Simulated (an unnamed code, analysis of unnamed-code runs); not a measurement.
# The vacancy V_F in ScOF (P2_1/c) at charge 0, part 2 of 2

How does the lattice of ScOF (P2_1/c) respond to V_F at charge 0, and which states lie at the filling edge? The model is a cell of 144 host atoms with 1 F taken out.

unnamed code; plane-wave PAW DFT, PBEsol; relaxation and single points of a defect supercell.

So far: Set-up; Relaxation, PBEsol.

## (3) Levels and charges at this geometry

Level of this step: plane-wave PAW DFT, PBEsol; single point of a neutral defect supercell on the structure relaxed with PBEsol (unnamed code).

This run also reports how far each state near the gap is spread, and the spin density at the nuclei.

Input file q0_M1.point/input.yaml:

```yaml
crystal:
  checkpoint: "../q0_M1.relax_smeared.run"
  host: checkpoint
basis:
  ecutwfc: 420
  xc_grid: 2
hamiltonian:
  xc: pbesol
kpoints:
  mp_grid: { grid: [1, 1, 1] }
magnetization:
  spin_polarized: true
  initial_magnetization: 1
  spin_locking: { lock_magnetization: hard }
scf:
  occupations: { method: fermi_dirac, width: 0.01 }
  max_iter: 80
output:
  forces: true
  eigenvalues: true
  charged_corrections:
    epsilon: [[3.33, 0.0, -0.09], [0.0, 4.06, 0.0], [-0.09, 0.0, 3.96]]
    static_epsilon: [[9.23, 0.0, -0.78], [0.0, 15.47, 0.0], [-0.78, 0.0, 14.34]]
    defect_position: [0.423332, 0.451965, 0.32953]
  eigenstates: { localisation: true }
  populations: true
  efg: {}
  band_densities: [{ bands: [v1, v1] }, { bands: [c1, c1] }]
  write_density: true
  write_potential: true
  volumetric_format: npy
checkpoint:
  read: "../q0_M1.relax_smeared.run"
  write: "../q0_M1.point.run"
  compress: false
  write_wavefunctions: false
  write_every: 100000
```

Started as:

```bash
dft run input.yaml --threads 4 --pin off --max-ram 15073MiB --backend cpu --events-out ev --progress --plain --runs-dir out
```

Numbers of over 12 decimals in the logs are rounded to 6 here.

Output:

```text
[...]
crystal.checkpoint: the structure is that of <dir>, a `relax` run, at its step 5: its result, under pbesol at a charge of 0 e; 143 atoms read, 0 with a starting moment; crystal.structure_sha256 for this input is
[...]
Crystal: 143 atoms, lattice volume = 1627.194 Å³
Basis set: ecut = 420 eV, 31801 PW (Γ), exchange–correlation on 160×200×144 points (8 copies of the dense FFT grid, shifted against one another)
Bands: 716, of which v1, the nominal top of the filled ones, is band 573 counted from 1 (572 counted from 0)
Symmetry: 1 space group operations
[...]
k-points: 1
[...]
Stability of the state it starts from, as read at its close in the collinear treatment: not read negative (Ritz values of 1 − χ₀K, real part plus size of imaginary part, from 1.1 to 1.6, by its mixing steps under no symmetry); [...]
Starting moments: Σ|m| = 1 μB on 143 of 143 sites; this step starts from the density that it was given
[...]
SCF iter   1: F=—  HF=-166176.628317 eV  |F-HF|=—  |Δ(HF+E_count)|=         —  Δρ=8.49e-7 (↑8.44e-7 ↓8.49e-7)  dr2=4.25e-8  dr2_m=5.33e-11  M=1.000 μB ∫|m|=1.032 μB  β_m=0.30  ethr=1.18e-11  ⟨swp⟩=5.5  Hψ=3601  notcnv=0
[...]
spin=Collinear: Resta preconditioning applied to the charge; magnetization (m = ρ↑ − ρ↓) channel mixes plain (no charge-response kernel on spin).
SCF iter   2: F=-166176.628317 eV  HF=-166176.628317 eV  |F-HF|=6.02e-9  |Δ(HF+E_count)|=  1.16e-10  Δρ=4.64e-7 (↑4.61e-7 ↓4.64e-7)  dr2=1.79e-8  dr2_m=2.51e-11  M=1.000 μB ∫|m|=1.032 μB  ethr=3.72e-12  ⟨swp⟩=8.5  Hψ=6458  notcnv=0
SCF 1 converged in 2 iterations: F = -166176.628317 eV  dr2 = 1.79e-8
[...]
SCF converged after 2 iterations
[...]
Magnetization: 1.0000 μB (573.0000 up, 572.0000 down)
Absolute magnetization: 1.0339 μB (∫|ρ↑−ρ↓|, with the PAW one-centre terms)
[...]
Per-site moments (μB) at R_I (Å): [(3.654192911938254e-5, 0.850429), (3.3050216968054564e-6, 0.849711), (0.000855929, 0.849833), [... 140 left out ...]
Free energy (F): -166176.628317 eV
[...]
Internal energy: -166176.628317 eV  (E = F + TS)
E sigma→0 (E₀):  -166176.628317 eV
Fermi energy:    11.406018 (↑ 11.425446, ↓ 9.629641) eV
[...]
--- Forces (eV/Å), atoms counted from 1 ---
  atom   1  Sc    -0.00196895     0.00123234     0.00164525
  atom   2  Sc     0.00344073    -0.00050122     0.00212758
  [... 5 atoms left out ...]
  atom   8  Sc    -0.00741444     0.00045103    -0.00136793
  [... 1 atom left out ...]
  atom  10  Sc    -0.00001657     0.00627988    -0.00146732
  [... 9 atoms left out ...]
  atom  20  O      0.00190093    -0.00177091     0.00165068
  [... 6 atoms left out ...]
  atom  27  F      0.00191089    -0.00141239    -0.00047662
  [... 6 atoms left out ...]
  atom  34  F      0.00041965    -0.00235231    -0.00234976
  [... 35 atoms left out ...]
  atom  70  F      0.00100516    -0.00142499     0.00252193
  [... 2 atoms left out ...]
  atom  73  Sc     0.00005814     0.00049373     0.00535462
  [... 13 atoms left out ...]
  atom  87  O     -0.00486369    -0.00318070    -0.00281219
  [... 12 atoms left out ...]
  atom 100  F      0.00209901     0.00030529     0.00090885
  [... 2 atoms left out ...]
  atom 103  F      0.00203243     0.00093391    -0.00049778
  [... 40 atoms left out ...]
  max |Σ_I F_I| component: 5.72e-5 eV/Å
--- PAW observables at the nuclei: V_zz in 10²¹ V/m², potentials from the cell's mean, atoms counted from 1 ---
  [... 14 lines on atoms farther from the defect left out ...]
  atom   8  Sc V_zz =    +3.410753   η = 0.2169   by run symmetry: allowed
            electrostatic potential = -2369.012775 V   contact ρ = 48427.260211 e/Å³   contact ρ_s (e/Å³): all electrons +0.759669, valence +0.899648
  [... 2 lines on atoms farther from the defect left out ...]
  atom  10  Sc V_zz =    +3.381987   η = 0.3987   by run symmetry: allowed
[...]
atom  20  O  V_zz =    +0.691927   η = 0.1661   by run symmetry: allowed
[...]
atom  27  F  V_zz =    +3.770532   η = 0.9402   by run symmetry: allowed
[...]
atom  34  F  V_zz =    -4.009048   η = 0.8193   by run symmetry: allowed
[...]
atom  70  F  V_zz =    -3.831584   η = 0.8966   by run symmetry: allowed
[...]
atom  73  Sc V_zz =    -2.645409   η = 0.7284   by run symmetry: allowed
[...]
atom  87  O  V_zz =    -0.933448   η = 0.3445   by run symmetry: allowed
[...]
atom 100  F  V_zz =    -3.806228   η = 0.9625   by run symmetry: allowed
[...]
atom 103  F  V_zz =    -4.320352   η = 0.7946   by run symmetry: allowed
[...]
--- Band table (eV) ---
[...]
--- Löwdin populations: 143 sites ---
  site symbol       q [e]    m [muB]
     0     Sc      9.7807     0.0003
     1     Sc      9.7801     0.0000
  [... 5 atoms left out ...]
     7     Sc      9.9133     0.3046
  [... 1 atom left out ...]
     9     Sc      9.8943     0.2420
  [... 9 atoms left out ...]
    19      O      6.6768    -0.0025
  [... 6 atoms left out ...]
    26      F      7.4784     0.0033
  [... 6 atoms left out ...]
    33      F      7.4774     0.0034
  [... 35 atoms left out ...]
    69      F      7.4773     0.0060
  [... 2 atoms left out ...]
    72     Sc      9.8897     0.2290
  [... 13 atoms left out ...]
    86      O      6.6759     0.0014
  [... 12 atoms left out ...]
    99      F      7.4781     0.0029
  [... 2 atoms left out ...]
   102      F      7.4720     0.0028
  [... 40 atoms left out ...]
  spilling = 0.002897 (of n_electrons = 1145.000000)
--- Band densities, each state counted as filled ---
  window                                       electrons  max residual (eV)  cut levels
  bands: [v1, v1]                    1.000000 + 1.000000             5.0e-5           0
  bands: [c1, c1]                    1.000000 + 1.000000             9.4e-6           0
```

Elapsed: 1.8 min, on 4 threads of Arm Neoverse V1, shared host; peak memory 5.1 GiB; 6.9 min of CPU time.

States next to the filling edge at the first k-point, on the run's own zero (eigenstates.tsv). The participation number counts the atoms that a state is spread over, of 143; bands count from 0.

```csv
spin,band,energy (eV),occupation,participation,largest share on,share
down,566,7.326,1.00,43.2,O86,0.05
down,567,7.327,1.00,31.0,O131,0.08
down,568,7.336,1.00,26.4,O125,0.07
down,569,7.338,1.00,26.7,O21,0.06
down,570,7.344,1.00,26.2,O123,0.09
down,571,7.346,1.00,22.5,O55,0.08
down,572,11.902,0.00,14.7,Sc8,0.15
down,573,11.946,0.00,80.4,Sc75,0.02
down,574,12.043,0.00,50.8,Sc81,0.04
down,575,12.053,0.00,49.9,Sc46,0.05
down,576,12.062,0.00,48.9,Sc43,0.05
up,567,7.325,1.00,34.6,O122,0.07
up,568,7.335,1.00,26.4,O125,0.06
up,569,7.337,1.00,26.6,O21,0.07
up,570,7.342,1.00,27.2,O123,0.08
up,571,7.345,1.00,22.9,O55,0.08
up,572,10.910,1.00,7.5,Sc8,0.24
up,573,11.941,0.00,81.3,Sc9,0.02
up,574,12.028,0.00,42.4,Sc10,0.09
up,575,12.039,0.00,49.0,Sc11,0.05
up,576,12.050,0.00,41.9,Sc38,0.05
up,577,12.060,0.00,62.8,Sc72,0.04
```

Under PBEsol at the zone centre alone, the highest filled state is spin up, spread over 7 of 143 atoms, and the lowest empty one, 0.99 eV above it, is spin down, spread over 15 of 143 atoms.

Löwdin populations of the atoms near the centre, and their excess over far atoms of the same element, which can also hold differences between inequivalent host sites (the log counts sites from 0):

```csv
atom,distance from the centre (Å),electrons,excess
Sc8,2.14,9.913,0.133
Sc10,2.22,9.894,0.114
Sc73,2.28,9.890,0.109
O87,2.45,6.676,0.002
F103,2.53,7.472,-0.006
F70,2.70,7.477,-0.001
F34,2.71,7.477,-0.001
F27,2.73,7.478,0.000
```

The largest moments in the atoms' spheres: Sc8 0.09, Sc73 0.07, Sc10 0.07, F70 0.01, O87 0.01, F103 0.01 μB.

Isotropic hyperfine couplings from the contact spin densities (Fermi contact term with core polarisation, no dipolar part), the largest:

```csv
atom,isotope,distance from the centre (Å),contact spin density (e/Å³),A (MHz)
Sc8,45Sc,2.14,0.760,122.4
F70,19F,2.70,0.134,83.4
F34,19F,2.71,0.131,81.4
Sc10,45Sc,2.22,0.471,75.9
F100,19F,2.74,0.0913,56.9
F27,19F,2.73,0.0782,48.7
Sc73,45Sc,2.28,0.281,45.3
F103,19F,2.53,0.0717,44.7
Sc4,45Sc,4.08,0.0465,7.5
F30,19F,3.84,0.0108,6.8
```

Spin density in the bc plane at fractional x = 0.423, through the centre, with atoms of Sc and O and F within 0.45 Å of it.

Ten even steps from '0' (-0.001 e/Å³) to '9' (0.071 e/Å³), each cell a mean:
```
00000000000000000000000000000000000000000
00000000000000000000000000000000000000000
00000000000000000000000000000000000000000
00000000000000000000000000000000000000000
00000000000000000000000000000000000000000
00000000000000000000000000000000000000000
00000000000000000000000000000000000000000
00000000000000000000000000000000000000000
00000000000000000000000000000000000000000
00000000000000000000000000000000000000000
00000000000000000000000000000000000000000
00000000000000000000000000000000000000000
00000000000000001111110000000000000000000
00000000000000012344321000000000000000000
00000000000000124676532100000000000000000
00000000000000135899752100000000000000000
00000000000000125799863100000000000000000
00000000000000123579974100000000000000000
00000000000000011246884000000000000000000
00000000000000000012343100000000000000000
00000000000000000000016400000000000000000
00000000000000000000012100000000000000000
00000000000000000000000000000000000000000
00000000000000000000000000100000000000000
```
Columns run along b (14.5 Å), rows up along c (10.4 Å). Atoms in or near the plane, at fractional coordinates: Sc at (0.04, 0.14), Sc at (0.27, 0.11), O at (0.16, 0.01), O at (0.16, 0.26), Sc at (0.04, 0.64), Sc at (0.27, 0.61), O at (0.16, 0.51), O at (0.16, 0.76), F at (0.45, 0.83), Sc at (0.54, 0.14), Sc at (0.77, 0.11), O at (0.66, 0.00), O at (0.66, 0.26), F at (0.95, 0.33) and more.

Valence density in the bc plane at fractional x = 0.423, through the centre, with atoms of Sc and O and F within 0.45 Å of it. It is the smooth field of the valence electrons, not physical close to the nuclei.

Ten steps, logarithmic in the rise over the least value, from '0' (0 e/Å³) to '9' (10 e/Å³), each cell a mean:
```
00013687521110000000000025787421110000100
00001344310000001222100012454210000001221
20001122110000013576310001222100000014665
41001333210000014799620012332100000026998
41013676420000013799631124675310000025898
32124798631000001355421136897420000002454
35544687532110000112245435787422100000122
57864344445642111111368753454356531111112
58874222368875234432478863222478863244422
35664333368986346652246653333479974356642
11234676446774235642112235775457763246531
00024798633331112321000136897433321123210
00013687531110000100000025786421110001100
00001344311000000000000012454210000001221
20001122100000000000000001222100000014665
41002333210000000000000012332100000026998
41013676420000000000000124675310000025898
32124788631000000000111136897420000002455
34444687532110000001245435787421100000122
57864344445642111111468753444356531111112
58874222368885234432478863222478863244422
35664333368986346652256653333479974356642
12234676446774235542112335675457763246531
00024798633331112321000136897433321123210
```
Columns run along b (14.5 Å), rows up along c (10.4 Å). Atoms in or near the plane, at fractional coordinates: Sc at (0.04, 0.14), Sc at (0.27, 0.11), O at (0.16, 0.01), O at (0.16, 0.26), Sc at (0.04, 0.64), Sc at (0.27, 0.61), O at (0.16, 0.51), O at (0.16, 0.76), F at (0.45, 0.83), Sc at (0.54, 0.14), Sc at (0.77, 0.11), O at (0.66, 0.00), O at (0.66, 0.26), F at (0.95, 0.33) and more.

Electrostatic potential energy in the bc plane at fractional x = 0.423, through the centre, with atoms of Sc and O and F within 0.45 Å of it. With pseudopotentials it is smooth inside the atoms' cores, unlike the true potential.

Ten even steps from '0' (-44 eV) to '9' (14 eV), each cell a mean:
```
99999523799999999999999998324899999999999
99999988999999999999999999888999999999999
99999999999999999757999999999999999999668
99999999999999999312699999999999999996213
89999645899999999512699998547999999997313
88898301699999999977888896103899999999878
76578533688889999999865677424888899999998
52137888875468999998631258888864578999998
51026899740015898898630047998620047998998
75357899840004886589864468998610026875698
88788545863236897689987787447752247887799
99998301687778999999999995104887778999999
99999523799999999999999998325899999999999
99999988999999999999999999888999999999999
99999999999999999999999999999999999999668
99999999999999999999999999999999999996213
89999645899999999999999998547999999997313
88898301699999999999988996103899999999878
76678523688889999999866687424888899999998
51137888875468999998631258888864578999998
51026899740015898898630047998620037998998
75357899840004886589863368998610026875698
88788545863236897789987787547752247887799
99998301687778999999999996103887778999999
```
Columns run along b (14.5 Å; values clipped at the 3rd and 97th percentile), rows up along c (10.4 Å). Atoms in or near the plane, at fractional coordinates: Sc at (0.04, 0.14), Sc at (0.27, 0.11), O at (0.16, 0.01), O at (0.16, 0.26), Sc at (0.04, 0.64), Sc at (0.27, 0.61), O at (0.16, 0.51), O at (0.16, 0.76), F at (0.45, 0.83), Sc at (0.54, 0.14), Sc at (0.77, 0.11), O at (0.66, 0.00), O at (0.66, 0.26), F at (0.95, 0.33) and more.

From the caveats of place-levels on the PBEsol run of this state at the zone centre alone, each cut to its opening words:

- charge 0 (1 μB): its only k-point is the zone centre, where a defect's energies can be off by tenths of an eV or more
- charge 0 (1 μB): flagged: stability check not made

## (4) Summary of results

```
charge                                                                 : 0
total moment                                                           : 1.00 μB, locked in the input
energy gained in the first finished relaxation of this state as set up : 6.01 eV, from the randomly displaced start
largest displacement from the ideal sites                              : 0.10 Å
atoms nearest to the centre                                            : Sc 2.14, Sc 2.22, Sc 2.28, O 2.45, F 2.53, F 2.70, F 2.71, F 2.73, F 2.74 Å
highest filled state at the first k-point                              : spin up, spread over 7 of 143 atoms
lowest empty state at the first k-point                                : 0.99 eV above it, spin down, spread over 15 of 143 atoms
largest contact hyperfine coupling                                     : 122 MHz (45Sc, Sc8)
```

**Reading.** At charge 0 the cell relaxes by 6.01 eV from its start (a figure that depends in part on that start) in its first finished relaxation; after the last one (PBEsol) atoms stand up to 0.10 Å from the ideal sites; at the first k-point the highest filled state is spread over 7 of 143 atoms and the lowest empty one lies 0.99 eV above it. place-levels (PBEsol) holds charge 0 at 1 μB. The energy fell by 6.015 eV from the randomly displaced start; against the sites as typed, O87 ends farthest off, by 0.10 Å, once the mean shift is taken out. Keep in mind: sampling at the zone centre alone can move energies of charged and open-shell states by tenths of an eV or more in cells of this size; PBEsol makes the gap too small and tends to spread out bound carriers.

[Logs are printed without paths, hosts, clocks, repeated set-up lines and the standing remarks that a program may print on its own settings, such as how far it seeks lower states.]

[Hosts, paths, dates, database ids (printed as entryN), source tags and the programs' standing remarks are cut or masked in the printed files.]

[A defect's name tells the site on which it was built; relaxed atoms can leave that site.]

[For some hosts the program warned that the k-mesh of the response run may be too coarse for force constants and the static dielectric constant; such warnings are not shown here.]
